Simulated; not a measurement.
# The substitutional impurity S_O in SrLaAlO4 (I4mm) at charge 0, part 2 of 2

Wanted: the geometry of S_O at charge 0 in SrLaAlO4 (I4mm), and the states that it brings. We take a cell of 28 host atoms with 1 O taken out and 1 S put in.

Plane-wave PAW DFT, PBEsol; relaxation and single points of a defect supercell.

So far: Set-up; Relaxation, PBEsol.

## Step 3: Single point on the relaxed structure

Level of this step: plane-wave PAW DFT, PBEsol; single point of a neutral defect supercell on the structure relaxed with PBEsol; PAW set soft_1.

The relaxed structure is kept and the sampling changed to a 2×2×2 shifted mesh. This run also reports how far each state near the gap is spread.

The sampling is now a 2×2×2 shifted mesh.

File q0.point/input.yaml:

```yaml
crystal:
  checkpoint: "../q0.relax.run"
  host: checkpoint
basis:
  ecutwfc: 420
  xc_grid: 2
hamiltonian:
  xc: pbesol
  pseudopotentials: { kind: paw, paw: { folder: soft_1 }, xc_functional: pbe }
kpoints:
  mp_grid: { grid: [2, 2, 2], shift: [0.5, 0.5, 0.5] }
scf:
  occupations: { method: fermi_dirac, width: 0.01 }
  max_iter: 100
output:
  forces: true
  eigenvalues: true
  charged_corrections:
    epsilon: [4.33, 4.33, 4.43]
    static_epsilon: [22.4, 22.4, 18.57]
    defect_position: [0.419419, 0.419419, 0.677677]
  eigenstates: { localisation: true }
  populations: true
  band_densities: [{ bands: [v1, v1] }, { bands: [c1, c1] }]
  write_density: true
  write_potential: true
  volumetric_format: npy
checkpoint:
  read: "../q0.relax.run"
  write: "../q0.point.run"
  compress: false
  write_wavefunctions: false
  write_every: 100000
```

Started as:

```sh
dft run input.yaml --threads 4 --pin off --max-ram 15073MiB --backend cpu --events-out ev --progress --plain --runs-dir out
```

Numbers of over 12 decimals in the logs are rounded to 6 here.

The program printed:

```text
[...]
crystal.checkpoint: the structure is that of <dir>, a `relax` run, at its step 7: its result, under pbesol at a charge of 0 e; 28 atoms read, 0 with a starting moment; crystal.structure_sha256 for this input is
La: projections on atomic orbitals take those of the free atom [Kr 4d10] 4f0 5s2 5p6 5d1 6s2, of charge +0.00 (hamiltonian.pseudopotentials.projection_atoms); the dataset's partial waves leave at most 1.9e-5 of an orbital's norm unspanned inside its sphere
[...]
Crystal: 28 atoms, lattice volume = 349.673 Å³
Basis set: ecut = 420 eV, 6833 PW (Γ), exchange–correlation on 108×108×96 points (8 copies of the dense FFT grid, shifted against one another)
Bands: 124, of which v1, the nominal top of the filled ones, is band 96 counted from 1 (95 counted from 0)
Symmetry: 1 space group operations
[...]
k-points: 4 of 8 (time reversal used)
[...]
Stability of the state it starts from, as read at its close in the unpolarized treatment: not read negative (Ritz values of 1 − χ₀K, real part plus size of imaginary part, from 1.1 to 1.6, by its mixing steps under no symmetry)
[...]
iter 1 solved again at ethr=1.79e-5 eV; its pass at ethr=3.10e-3 eV (dr2=3.44e-2 eV) is discarded
[...]
SCF iter   8: F=-50059.460421 eV  HF=-50059.460421 eV  |F-HF|=1.14e-8  |Δ(HF+E_count)|=   4.73e-8  Δρ=2.57e-6  dr2=3.16e-8  ethr=5.21e-11  ⟨swp⟩=8.2  Hψ=3706  notcnv=0
SCF 1 converged in 8 iterations: F = -50059.460421 eV  dr2 = 3.16e-8
[...]
SCF converged after 8 iterations
Free energy (F): -50059.460421 eV
[...]
Internal energy: -50059.460421 eV  (E = F + TS)
E sigma→0 (E₀):  -50059.460421 eV
Fermi energy:    12.118531 eV
[...]
--- Forces (eV/Å), atoms counted from 1 ---
  atom   1  Sr     0.03698697    -0.03751974     0.12578073
  atom   2  La    -0.15129362     0.15028908    -0.14648099
  [... 1 atom left out ...]
  atom   4  S      0.12985445    -0.12951578     0.34409870
  [... 1 atom left out ...]
  atom   6  O     -0.03653608     0.02174924    -0.07044474
  atom   7  O     -0.02189380     0.03671281    -0.07049352
  [... 1 atom left out ...]
  atom   9  La    -0.06270491     0.16280415    -0.13230703
  [... 3 atoms left out ...]
  atom  13  O      0.00316693    -0.01094601     0.01608015
  [... 2 atoms left out ...]
  atom  16  La    -0.16210610     0.06262343    -0.13181289
  [... 4 atoms left out ...]
  atom  21  O      0.01048778    -0.00289838     0.01618036
  [... 2 atoms left out ...]
  atom  24  Al     0.01646858    -0.01705340    -0.04891848
  [... 4 atoms left out ...]
  max |Σ_I F_I| component: 2.15e-5 eV/Å
--- Band table (eV) ---
[...]
[... further k-points left out ...]
--- Löwdin populations: 28 sites ---
  site symbol       q [e]
     0     Sr      8.1482
     1     La     10.3312
  [... 1 atom left out ...]
     3      S      6.2271
  [... 1 atom left out ...]
     5      O      6.8116
     6      O      6.8116
  [... 1 atom left out ...]
     8     La     10.3171
  [... 3 atoms left out ...]
    12      O      6.7896
  [... 2 atoms left out ...]
    15     La     10.3171
  [... 4 atoms left out ...]
    20      O      6.7896
  [... 2 atoms left out ...]
    23     Al      2.0926
  [... 4 atoms left out ...]
  spilling = 0.008949 (of n_electrons = 192.000000)
--- Band densities, each state counted as filled ---
  window                                       electrons  max residual (eV)  cut levels
  bands: [v1, v1]                               2.000000             2.9e-9           0
  bands: [c1, c1]                               2.000000             2.5e-4           0
```

Wall time 12 s (4 threads of Arm Neoverse V1, shared host); peak memory 1.2 GiB; 46 s of CPU time.

Under PBEsol at a 2×2×2 shifted mesh the largest force component on this structure is 0.34 eV/Å, so it isn't at rest in these settings.

From eigenstates.tsv, first k-point; energies on the run's zero. The participation number counts the atoms that a state is spread over, of 28; bands count from 0.

```csv
spin,band,energy (eV),occupation,participation,largest share on,share
both,90,9.919,2.00,12.0,O12,0.14
both,91,10.003,2.00,12.4,O21,0.15
both,92,10.007,2.00,11.4,S4,0.20
both,93,10.048,2.00,14.9,O12,0.11
both,94,10.275,2.00,9.8,S4,0.26
both,95,10.331,2.00,8.9,S4,0.26
both,96,13.711,0.00,11.1,La2,0.14
both,97,14.667,0.00,6.9,La2,0.21
both,98,14.803,0.00,5.4,La2,0.33
both,99,14.984,0.00,4.3,La2,0.44
both,100,15.000,0.00,6.0,La9,0.21
```

Under PBEsol at the first k-point of a 2×2×2 shifted mesh, the highest filled state is spread over 9 of 28 atoms, and the lowest empty one, 3.38 eV above it, is spread over 11 of 28 atoms.

Valence electrons by atom (Löwdin), nearest atoms first, with the excess over far atoms of the same element, which can also hold differences between inequivalent host sites (the log counts sites from 0):

```csv
atom,distance from the centre (Å),electrons,excess
S4,0.19,6.227,-
Al24,2.21,2.093,0.067
Sr1,2.71,8.148,-0.005
O21,2.73,6.790,0.024
La16,2.73,10.317,-
O13,2.73,6.790,0.024
La2,2.74,10.331,-
O6,2.74,6.812,0.046
```

Smooth density of the highest filled band in the ab plane at fractional z = 0.678, through the centre, with atoms of La and S and O within 0.45 Å of it.

Ten steps, logarithmic in the rise over the least value, from '_' (0.000 Å⁻³) to '@' (0.084 Å⁻³), each cell a mean:
```
..__________..==##%%==..__________..--==--
::__________..==####==..__________..==++==
..__________::==####==..__________..--==--
..__....____..--++++--..____________......
__..::::..__....::::..............________
__::----..____________..::::::::..________
__..::----..__________..::----::..________
__..::----::..__________::----::..________
__..::::::::::::----::....::::::..________
..........::--++****++--..__..............
--::..__..::++##%%%%##++::______..--======
++::..__..::++%%@@@@%%**--______::++####%%
++::..__..::++%%@@@@%%**--______::++######
--..______::==**%%%%##++::______..--======
....______..--==++++++--::..____....::....
__________....::::::::::::::..____________
____..::::______........::----::..________
__..::::::____________..::------::..______
__::--::..______........::::::--::..______
__......____..::::::::........::..________
____________..--++++--..__________....::..
```
Columns run along a (7.5 Å), rows up along b (7.5 Å). Atoms in or near the plane, at fractional coordinates: La at (0.17, 0.17), S at (0.41, 0.41), La at (0.17, 0.69), O at (0.42, 0.92), La at (0.69, 0.18), O at (0.92, 0.42), La at (0.69, 0.69), O at (0.92, 0.92).

Smooth density of the lowest empty band in the ab plane at fractional z = 0.678, through the centre, with atoms of La and S and O within 0.45 Å of it.

Ten steps, logarithmic in the rise over the least value, from '0' (0.12 × 1e-2 Å⁻³) to '9' (9.51 × 1e-2 Å⁻³), each cell a mean:
```
257776325533577753454
356776325534577753455
247775325523577752344
037885123310578740233
426984455543389724555
777987777677789777777
899999987789999998777
787988887778889887777
536984567765489735555
027885246641589730343
146886435524688741233
346777652256777653555
346777653356777753555
147886435534688742222
137986246642589731333
547984677766489745666
888999887788889888777
899999987788999998777
777987776667679767667
427984344442489723455
047885113301578740232
```
Columns run along a (7.5 Å), rows up along b (7.5 Å). Atoms in or near the plane, at fractional coordinates: La at (0.17, 0.17), S at (0.41, 0.41), La at (0.17, 0.69), O at (0.42, 0.92), La at (0.69, 0.18), O at (0.92, 0.42), La at (0.69, 0.69), O at (0.92, 0.92).

Electrostatic potential energy in the ab plane at fractional z = 0.678, through the centre, with atoms of La and S and O within 0.45 Å of it. With pseudopotentials it is smooth inside the atoms' cores, unlike the true potential.

Values in eV, 11 rows by 16 columns, each cell a mean:
```
  5  13  11  11  13  -2 -26 -24   7  13  11  11  13   0 -26 -25
 10   9   5   6  11   7 -10  -7  11  10   6   6  10   7 -10  -8
  5 -13 -23 -22  -7   9  13  13   8  -9 -22 -22 -11   7  12  12
 -1 -25 -17 -22 -19   5  12  12   3 -21 -20 -19 -23   2  11  11
  8  -7 -18 -16  -2   9  10  10   8  -4 -17 -17  -5   9  13  13
 11  12   9   9  10  -4 -20 -18   2  10   9   9  12   8  -9  -8
  6  13  12  12  10 -14 -26 -27  -6  11  12  12  13   1 -25 -24
 11   4  -4  -2   6   6  -2  -1   8   5  -3  -4   5  11   7   8
  1 -21 -21 -24 -13   7  12  12   5 -16 -23 -22 -19   4  12  11
  0 -23 -19 -23 -15   7  13  13   5 -17 -23 -22 -20   3  11  11
 10   1  -8  -6   5  11   7   9  12   4  -6  -6   3  10   7   8
```
Columns run along a (7.5 Å; values clipped at the 3rd and 97th percentile), rows up along b (7.5 Å). Atoms in or near the plane, at fractional coordinates: La at (0.17, 0.17), S at (0.41, 0.41), La at (0.17, 0.69), O at (0.42, 0.92), La at (0.69, 0.18), O at (0.92, 0.42), La at (0.69, 0.69), O at (0.92, 0.92).

## Step 4: A series in cutoff

File q0.s0/input.yaml:

```yaml
crystal:
  checkpoint: "../q0.relax.run"
  host: checkpoint
basis:
  ecutwfc: 250
  xc_grid: 2
hamiltonian:
  xc: pbesol
  pseudopotentials: { kind: paw, paw: { folder: soft_1 }, xc_functional: pbe }
kpoints:
  mp_grid: { grid: [2, 2, 2], shift: [0.5, 0.5, 0.5] }
scf:
  occupations: { method: fermi_dirac, width: 0.01 }
  max_iter: 100
output:
  forces: true
  eigenvalues: true
  charged_corrections:
    epsilon: [4.33, 4.33, 4.43]
    static_epsilon: [22.4, 22.4, 18.57]
    defect_position: [0.419419, 0.419419, 0.677677]
checkpoint:
  write: "../q0.s0.run"
  compress: false
  write_wavefunctions: false
  write_every: 100000
```

Single points on the same structure, on Arm Neoverse V1, shared host:

```csv
setting,threads,energy less the last (eV),largest force (eV/Å),SCF cycles,time,peak memory (GiB)
250,4,22.7128,0.533,11,6.2 s,0.75
300,4,5.2821,0.343,11,7.5 s,0.88
350,4,1.0289,0.351,11,8.7 s,0.98
460,4,0.0127,0.344,11,13 s,1.3
600,4,0.0022,0.344,11,18 s,1.7
700,4,0.0000,0.344,11,21 s,2.0
```

From the caveats of place-levels on the PBEsol run of this state at a 2×2×2 shifted mesh, each cut to its opening words:

- charge 0: its alignment with the host at atomic sites is doubtful: the mean over the far sites moves by +0.1658 eV from their farther parts to their nearer, more than [...]
- charge 0: its sublattices stand up to 0.0257 Å off the host's, which by the two runs' forces adds about -0.03 eV to its energy against the host's, and moves the band [...]

## Step 5: What came out

- charge: 0
- total moment: none, the run has no spin polarisation
- energy gained in the first finished relaxation of this state as set up: 1.96 eV, from the randomly displaced start
- largest displacement from the ideal sites: 0.27 Å
- neighbours of S4: Al 2.40, Sr 2.52, La 2.74, La 2.77, La 2.77, La 2.80 Å
- move of S4 off its site: 0.20 Å
- highest filled state at the first k-point: spread over 9 of 28 atoms
- lowest empty state at the first k-point: 3.38 eV above it, spread over 11 of 28 atoms

What this shows: At charge 0 the cell relaxes by 1.96 eV from its start (a figure that depends in part on that start) in its first finished relaxation; after the last one (PBEsol) atoms stand up to 0.27 Å from the ideal sites; at the first k-point the highest filled state is spread over 9 of 28 atoms and the lowest empty one lies 3.38 eV above it. place-levels (PBEsol) holds charge 0 at 0 μB, and puts (+1/0) at 0.06 eV and (0/−1) at 3.12 eV (with band filling) above the valence top, with a gap of 3.04 eV. The energy fell by 1.960 eV from the randomly displaced start; against the sites as typed, Sr1 ends farthest off, by 0.27 Å, once the mean shift is taken out. Limits: the images are only 6.8 Å apart; PBEsol makes the gap too small and tends to spread out bound carriers; spin–orbit coupling, which can matter with heavy atoms, is left out; force components of up to 0.34 eV/Å remain in a run at the final settings.

[Logs are printed without paths, hosts, clocks, repeated set-up lines and the standing remarks that a program may print on its own settings, such as how far it seeks lower states.]

[Hosts, paths, dates, database ids (printed as entryN), source tags and the programs' standing remarks are cut or masked in the printed files.]

[A defect's name tells the site on which it was built; relaxed atoms can leave that site.]

[For some hosts the program warned that the k-mesh of the response run may be too coarse for force constants and the static dielectric constant; such warnings are not shown here.]
